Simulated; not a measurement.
## V_Mg-Te_S (−3) in a 56-atom cell of MgSc2S4 (Fd-3m)

How does the lattice of MgSc2S4 (Fd-3m) respond to V_Mg-Te_S at charge −3, and which states lie at the filling edge? The model is a cell of 56 host atoms with 1 site emptied and Te put on another atom's site.

Program: an electronic-structure code. Level of theory: plane-wave PAW DFT, PBEsol and LDA; relaxation and single points of a defect supercell at fixed charge in a uniform background. Results are calculated unless marked as measured.

Report form: the programs' logs are mostly left out.

### Step 1. Set-up

The cell holds 55 atoms: 7 Mg, 16 Sc, 31 S and 1 Te. Cell: a = 10.581 Å, b = 10.581 Å, c = 10.581 Å, α = 90.0°, β = 90.0°, γ = 90.0°. It derives from MgSc2S4 (space group Fd-3m). Nearest the centre at fractional (0.317, 0.683, 0.683): Te25 at 1.22 Å, S53 at 3.07 Å, S41 at 3.07 Å, S37 at 3.07 Å, Sc17 at 3.38 Å, Sc11 at 3.38 Å, Sc12 at 3.38 Å, S29 at 3.91 Å. The cell carries charge −3.

The host's dielectric constants go in as inputs: 6.61 for the electrons alone, 15.67 with the ions, from a response run on this crystal (DFPT, PBEsol) at that run's own cell.

The cell's shortest repeat is 10.6 Å.

The run is spin-polarised, with the moment locked to 1 μB.

### Step 2. Relaxing the atoms, PBEsol

Each atom starts 0.05 Å or so off its site in a random direction: a symmetric start keeps its symmetry, and would miss off-centre moves and Jahn–Teller distortions. Forces are taken at one point at (¼, ¼, ¼). The cell holds 3 electrons more than the neutral one, with a uniform background that keeps it neutral on the whole. The electron count is odd, so at least one spin is unpaired; this run locks the moment at 1 μB.

File qm3_M1.relax/input.yaml:

```yaml
crystal:
  lattice:
    - [10.58071308, 0.0, 0.0]
    - [0.0, 10.58071308, 0.0]
    - [0.0, 0.0, 10.58071308]
  atoms:
    - { symbol: Mg, position: [0.0, 0.0, 0.0] }
    - { symbol: Mg, position: [0.0, 0.5, 0.5] }
    - { symbol: Mg, position: [0.5, 0.0, 0.5] }
    - { symbol: Mg, position: [0.5, 0.5, 0.0] }
    - { symbol: Mg, position: [0.25, 0.25, 0.25] }
    - { symbol: Mg, position: [0.75, 0.25, 0.75] }
    - { symbol: Mg, position: [0.75, 0.75, 0.25] }
    - { symbol: Sc, position: [0.125, 0.125, 0.625] }
    - { symbol: Sc, position: [0.125, 0.625, 0.125] }
    - { symbol: Sc, position: [0.625, 0.125, 0.125] }
    - { symbol: Sc, position: [0.625, 0.625, 0.625] }
    - { symbol: Sc, position: [0.375, 0.375, 0.625] }
    - { symbol: Sc, position: [0.375, 0.875, 0.125] }
    - { symbol: Sc, position: [0.875, 0.375, 0.125] }
    - { symbol: Sc, position: [0.875, 0.875, 0.625] }
    - { symbol: Sc, position: [0.375, 0.125, 0.875] }
    - { symbol: Sc, position: [0.375, 0.625, 0.375] }
    - { symbol: Sc, position: [0.875, 0.125, 0.375] }
    - { symbol: Sc, position: [0.875, 0.625, 0.875] }
    - { symbol: Sc, position: [0.125, 0.375, 0.875] }
    - { symbol: Sc, position: [0.125, 0.875, 0.375] }
    - { symbol: Sc, position: [0.625, 0.375, 0.375] }
    - { symbol: Sc, position: [0.625, 0.875, 0.875] }
    - { symbol: S, position: [0.38308278, 0.11691722, 0.11691722] }
    - { symbol: Te, position: [0.38308278, 0.61691722, 0.61691722] }
    - { symbol: S, position: [0.88308278, 0.11691722, 0.61691722] }
    - { symbol: S, position: [0.88308278, 0.61691722, 0.11691722] }
    - { symbol: S, position: [0.36691722, 0.36691722, 0.86691722] }
    - { symbol: S, position: [0.36691722, 0.86691722, 0.36691722] }
    - { symbol: S, position: [0.86691722, 0.36691722, 0.36691722] }
    - { symbol: S, position: [0.86691722, 0.86691722, 0.86691722] }
    - { symbol: S, position: [0.36691722, 0.13308278, 0.63308278] }
    - { symbol: S, position: [0.36691722, 0.63308278, 0.13308278] }
    - { symbol: S, position: [0.86691722, 0.13308278, 0.13308278] }
    - { symbol: S, position: [0.86691722, 0.63308278, 0.63308278] }
    - { symbol: S, position: [0.11691722, 0.11691722, 0.38308278] }
    - { symbol: S, position: [0.11691722, 0.61691722, 0.88308278] }
    - { symbol: S, position: [0.61691722, 0.11691722, 0.88308278] }
    - { symbol: S, position: [0.61691722, 0.61691722, 0.38308278] }
    - { symbol: S, position: [0.38308278, 0.38308278, 0.38308278] }
    - { symbol: S, position: [0.38308278, 0.88308278, 0.88308278] }
    - { symbol: S, position: [0.88308278, 0.38308278, 0.88308278] }
    - { symbol: S, position: [0.88308278, 0.88308278, 0.38308278] }
    - { symbol: S, position: [0.13308278, 0.36691722, 0.63308278] }
    - { symbol: S, position: [0.13308278, 0.86691722, 0.13308278] }
    - { symbol: S, position: [0.63308278, 0.36691722, 0.13308278] }
    - { symbol: S, position: [0.63308278, 0.86691722, 0.63308278] }
    - { symbol: S, position: [0.13308278, 0.13308278, 0.86691722] }
    - { symbol: S, position: [0.13308278, 0.63308278, 0.36691722] }
    - { symbol: S, position: [0.63308278, 0.13308278, 0.36691722] }
    - { symbol: S, position: [0.63308278, 0.63308278, 0.86691722] }
    - { symbol: S, position: [0.11691722, 0.38308278, 0.11691722] }
    - { symbol: S, position: [0.11691722, 0.88308278, 0.61691722] }
    - { symbol: S, position: [0.61691722, 0.38308278, 0.61691722] }
    - { symbol: S, position: [0.61691722, 0.88308278, 0.11691722] }
  host:
    repeats: [1, 1, 1]
    atoms:
      - { symbol: Mg, position: [0.0, 0.0, 0.0] }
      - { symbol: Mg, position: [0.0, 0.5, 0.5] }
      # ... 54 more atoms of the perfect host
total_charge: -3
basis:
  ecutwfc: 420
  xc_grid: 2
hamiltonian:
  xc: pbesol
kpoints:
  mp_grid: { grid: [1, 1, 1], shift: [0.25, 0.25, 0.25] }
magnetization:
  spin_polarized: true
  initial_magnetization: 1
  spin_locking: { lock_magnetization: hard }
scf:
  occupations: { method: fixed }
  max_iter: 80
output:
  forces: true
  charged_corrections:
    epsilon: 6.61
    static_epsilon: 15.67
    defect_position: [0.316541, 0.683459, 0.683459]
relax:
  f_tol: 0.02
  max_steps: 80
  random_displacement: { amplitude: 0.05, seed: 4461 }
checkpoint:
  write: "../qm3_M1.relax.run"
  compress: false
  write_wavefunctions: true
  write_every: 100000
```

Run with:

```console
$ dft run input.yaml --threads 4 --pin off --max-ram 14131MiB --backend cpu --events-out ev --progress --plain --runs-dir out
```

Run time: 7.2 min. Hardware: 4 threads of AMD EPYC 7571, shared host; peak memory 3.6 GiB.

The steps of the relaxation:

```
step  energy less that of the first step (eV)  largest force component (eV/Å)
   1                                   0.0000                          2.6190
   2                                  -1.3093                          0.8140
   3                                  -1.7498                          0.1309
   4                                  -1.7770                          0.0653
   5                                  -1.7822                          0.0277
   6                                  -1.7825                          0.0234
   7                                  -1.7829                          0.0023
```

The atoms that moved most (Å, from the sites as typed, ahead of the random displacement, the mean shift of all atoms taken out):

```
atom      dx      dy      dz  length
Te25  -0.242   0.249   0.249   0.427
Sc13   0.001   0.002  -0.086   0.086
Sc16   0.001  -0.086   0.003   0.086
Sc19   0.083  -0.005   0.003   0.083
Sc15   0.083   0.003  -0.005   0.083
 Sc8  -0.003  -0.073  -0.007   0.074
 Sc9  -0.004  -0.007  -0.073   0.074
 Mg2   0.064   0.020   0.021   0.070
```

The largest force component ends at 0.0023 eV/Å, within the tolerance of 0.02 eV/Å. The energy fell by 1.78 eV, counted from the randomly displaced start.

Neighbours of the ideal centre at the end:

```
atom  distance (Å)
Te25         0.792
 S41         3.058
 S53         3.074
 S37         3.079
Sc17         3.385
Sc12         3.389
Sc11         3.395
 S49         3.960
 S44         3.964
 S47         3.965
 S51         3.968
 S29         3.970
 S28         3.976
```

### Step 3. Levels and charges at this geometry

The relaxed structure is kept and the sampling changed to a 2×2×2 shifted mesh. This run also reports how far each state near the gap is spread, and the spin density at the nuclei.

The sampling is now a 2×2×2 shifted mesh.

File qm3_M1.point/input.yaml:

```yaml
crystal:
  checkpoint: "../qm3_M1.relax.run"
  host: checkpoint
total_charge: -3
basis:
  ecutwfc: 420
  xc_grid: 2
hamiltonian:
  xc: pbesol
kpoints:
  mp_grid: { grid: [2, 2, 2], shift: [0.5, 0.5, 0.5] }
magnetization:
  spin_polarized: true
  initial_magnetization: 1
  spin_locking: { lock_magnetization: hard }
scf:
  occupations: { method: fermi_dirac, width: 0.01 }
  max_iter: 80
output:
  forces: true
  eigenvalues: true
  charged_corrections:
    epsilon: 6.61
    static_epsilon: 15.67
    defect_position: [0.316541, 0.683459, 0.683459]
  eigenstates: { localisation: true }
  populations: true
  efg: {}
checkpoint:
  read: "../qm3_M1.relax.run"
  write: "../qm3_M1.point.run"
  compress: false
  write_wavefunctions: false
  write_every: 100000
```

Wall time 8.2 min (4 threads); peak memory 6.5 GiB.

Under PBEsol at a 2×2×2 shifted mesh the largest force component on this structure is 0.04 eV/Å.

From eigenstates.tsv, first k-point; energies on the run's zero. The participation number counts the atoms that a state is spread over, of 55; bands count from 0.

```
spin  band  energy (eV)  occupation  participation  largest share on  share
down   219        5.507        1.00           27.4               S37   0.07
down   220        5.670        1.00           26.2               S41   0.09
down   221        5.670        1.00           26.8              Te25   0.07
down   222        5.955        1.00            4.6              Te25   0.45
down   223        6.183        1.00            7.4              Te25   0.34
down   224        6.186        1.00            7.5              Te25   0.34
down   225        7.858        0.00           31.6              Sc10   0.07
down   226        7.918        0.00           28.3              Sc22   0.07
down   227        7.921        0.00           28.8              Sc14   0.06
down   228        8.115        0.00           29.8              Sc12   0.07
down   229        8.156        0.00           29.1              Sc23   0.07
  up   220        5.665        1.00           26.5              Te25   0.07
  up   221        5.666        1.00           25.7               S41   0.10
  up   222        5.950        1.00            4.6              Te25   0.45
  up   223        6.176        1.00            7.5              Te25   0.34
  up   224        6.183        1.00            7.5              Te25   0.34
  up   225        7.770        1.00           27.9              Sc10   0.08
  up   226        7.891        0.00           27.2              Sc22   0.08
  up   227        7.894        0.00           27.8              Sc14   0.07
  up   228        8.075        0.00           29.7              Sc12   0.07
  up   229        8.118        0.00           29.2              Sc23   0.07
  up   230        8.127        0.00           29.5              Sc13   0.06
```

Under PBEsol at the first k-point of a 2×2×2 shifted mesh, the highest filled state is spin up, spread over 28 of 55 atoms, and the lowest empty one, 0.09 eV above it, is spin down, spread over 32 of 55 atoms.

Valence electrons by atom (Löwdin), nearest atoms first, with the excess over far atoms of the same element, which can also hold differences between inequivalent host sites (the log counts sites from 0):

```
atom  distance from the centre (Å)  electrons  excess
Te25                          0.79     16.382       -
 S41                          3.06      6.508  -0.229
 S53                          3.07      6.508  -0.230
 S37                          3.08      6.508  -0.229
Sc17                          3.39     10.277   0.034
Sc12                          3.39     10.277   0.035
Sc11                          3.39     10.276   0.034
 S49                          3.96      6.744   0.007
```

The largest moments in the atoms' spheres: Sc18 0.06, Sc14 0.06, Sc10 0.06, Sc22 0.06, Sc11 0.02, Sc12 0.02 μB.

Isotropic hyperfine couplings from the contact spin densities (Fermi contact term with core polarisation, no dipolar part), the largest:

```
atom  isotope  distance from the centre (Å)  contact spin density (e/Å³)  A (MHz)
 Mg5     25Mg                          6.52                        0.346    -14.0
 Mg6     25Mg                          6.52                        0.345    -14.0
 Mg7     25Mg                          6.52                        0.345    -14.0
 Mg4     25Mg                          4.27                        0.308    -12.5
 Mg3     25Mg                          4.26                        0.308    -12.5
 Mg2     25Mg                          4.27                        0.306    -12.4
 Mg1     25Mg                          5.76                        0.281    -11.4
Te25    125Te                          0.79                       0.0429     -9.0
Sc10     45Sc                          7.39                       0.0348      5.6
Sc18     45Sc                          7.39                       0.0311      5.0
```

### Step 4. Single point, LDA

LDA on the same structure is run to see how far the result rests on the functional, though not on the errors that semilocal functionals share; the sampling changes too, to one point at (¼, ¼, ¼), so differences hold both changes.

The sampling is now one point at (¼, ¼, ¼).

File qm3_M1.lda/input.yaml:

```yaml
crystal:
  checkpoint: "../qm3_M1.relax.run"
  host: checkpoint
total_charge: -3
basis:
  ecutwfc: 420
  xc_grid: 2
hamiltonian:
  xc: lda
kpoints:
  mp_grid: { grid: [1, 1, 1], shift: [0.25, 0.25, 0.25] }
magnetization:
  spin_polarized: true
  initial_magnetization: 1
  spin_locking: { lock_magnetization: hard }
scf:
  occupations: { method: fermi_dirac, width: 0.01 }
  max_iter: 80
output:
  forces: true
  eigenvalues: true
  charged_corrections:
    epsilon: 6.61
    static_epsilon: 15.67
    defect_position: [0.316541, 0.683459, 0.683459]
checkpoint:
  write: "../qm3_M1.lda.run"
  compress: false
  write_wavefunctions: false
  write_every: 100000
```

It took 2.5 min on 4 threads; peak memory 3.4 GiB; 9.5 min of CPU time.

Under LDA at one point at (¼, ¼, ¼) the largest force component on this structure is 0.11 eV/Å, so it isn't at rest in these settings. Filled and empty levels lie 0.06 eV apart, against 0.09 eV under PBEsol at the same k-points.

The largest moments in the atoms' spheres: Sc10 0.06, Sc14 0.06, Sc18 0.06, Sc22 0.06, Sc11 0.03, Sc12 0.02 μB.

From the caveats of place-levels on the PBEsol run of this state at a 2×2×2 shifted mesh, each cut to its opening words:

- charge −3 (1 μB): it parts from the run at its places by a charge that spreads by about 3.3 Å along one vector (1.8 Å or more is wide), by its potential at epsilon 6.61, taken [...]
- charge −3 (1 μB): a band-filling correction moves a carrier to the host's band edge, which changes its energy by -0.678 eV
- charge −3 (1 μB): its displacements don't fall off away from the defect: farther atoms stand 0.026 Å off the host's places

### Step 5. Outcome

- charge: −3
- total moment: 1.00 μB, locked in the input
- energy gained in the first finished relaxation of this state as set up: 1.78 eV, from the randomly displaced start
- largest displacement from the ideal sites (PBEsol): 0.43 Å
- atoms nearest to the centre (PBEsol): Te 0.79, S 3.06, S 3.07, S 3.08, Sc 3.39, Sc 3.39, Sc 3.39 Å
- highest filled state at the first k-point: spin up, spread over 28 of 55 atoms
- lowest empty state at the first k-point: 0.09 eV above it, spin down, spread over 32 of 55 atoms

**Reading.** At charge −3 the cell relaxes by 1.78 eV from its start (a figure that depends in part on that start) in its first finished relaxation; after the last one (PBEsol) atoms stand up to 0.43 Å from the ideal sites; at the first k-point the highest filled state is spread over 28 of 55 atoms and the lowest empty one lies 0.09 eV above it. place-levels (PBEsol) holds charge −3 at 1 μB, and puts (−2/−3) at 1.47 eV (with band filling) above the valence top, with a gap of 1.46 eV. The energy fell by 1.783 eV from the randomly displaced start; against the sites as typed, Te25 ends farthest off, by 0.43 Å, once the mean shift is taken out. Against a neutral run at the same places, place-levels reads the difference in charge as wide (3.26 Å where it is widest against the cell, wide from 1.83 Å); the carrier so read can be that of either run. Under PBEsol at a 2×2×2 shifted mesh, the place-levels run that reads this state adds a band-filling term of -0.68 eV, which it does where it finds carriers beyond a band edge of the host. Under PBEsol the spin or a carrier reads as spread out; as far as it is, those hyperfine couplings shrink as the cell grows and aren't those of a centre alone. Under LDA at one point at (¼, ¼, ¼), the place-levels run that reads this state adds a band-filling term of -0.70 eV, which it does where it finds carriers beyond a band edge of the host. What this leaves open: PBEsol makes the gap too small and tends to spread out bound carriers; spin–orbit coupling, which can matter with heavy atoms, is left out.

[Logs are printed without paths, hosts, clocks, repeated set-up lines and the standing remarks that a program may print on its own settings, such as how far it seeks lower states.]

[Hosts, paths, dates, database ids (printed as entryN), source tags and the programs' standing remarks are cut or masked in the printed files.]

[A defect's name tells the site on which it was built; relaxed atoms can leave that site.]

[For some hosts the program warned that the k-mesh of the response run may be too coarse for force constants and the static dielectric constant; such warnings are not shown here.]
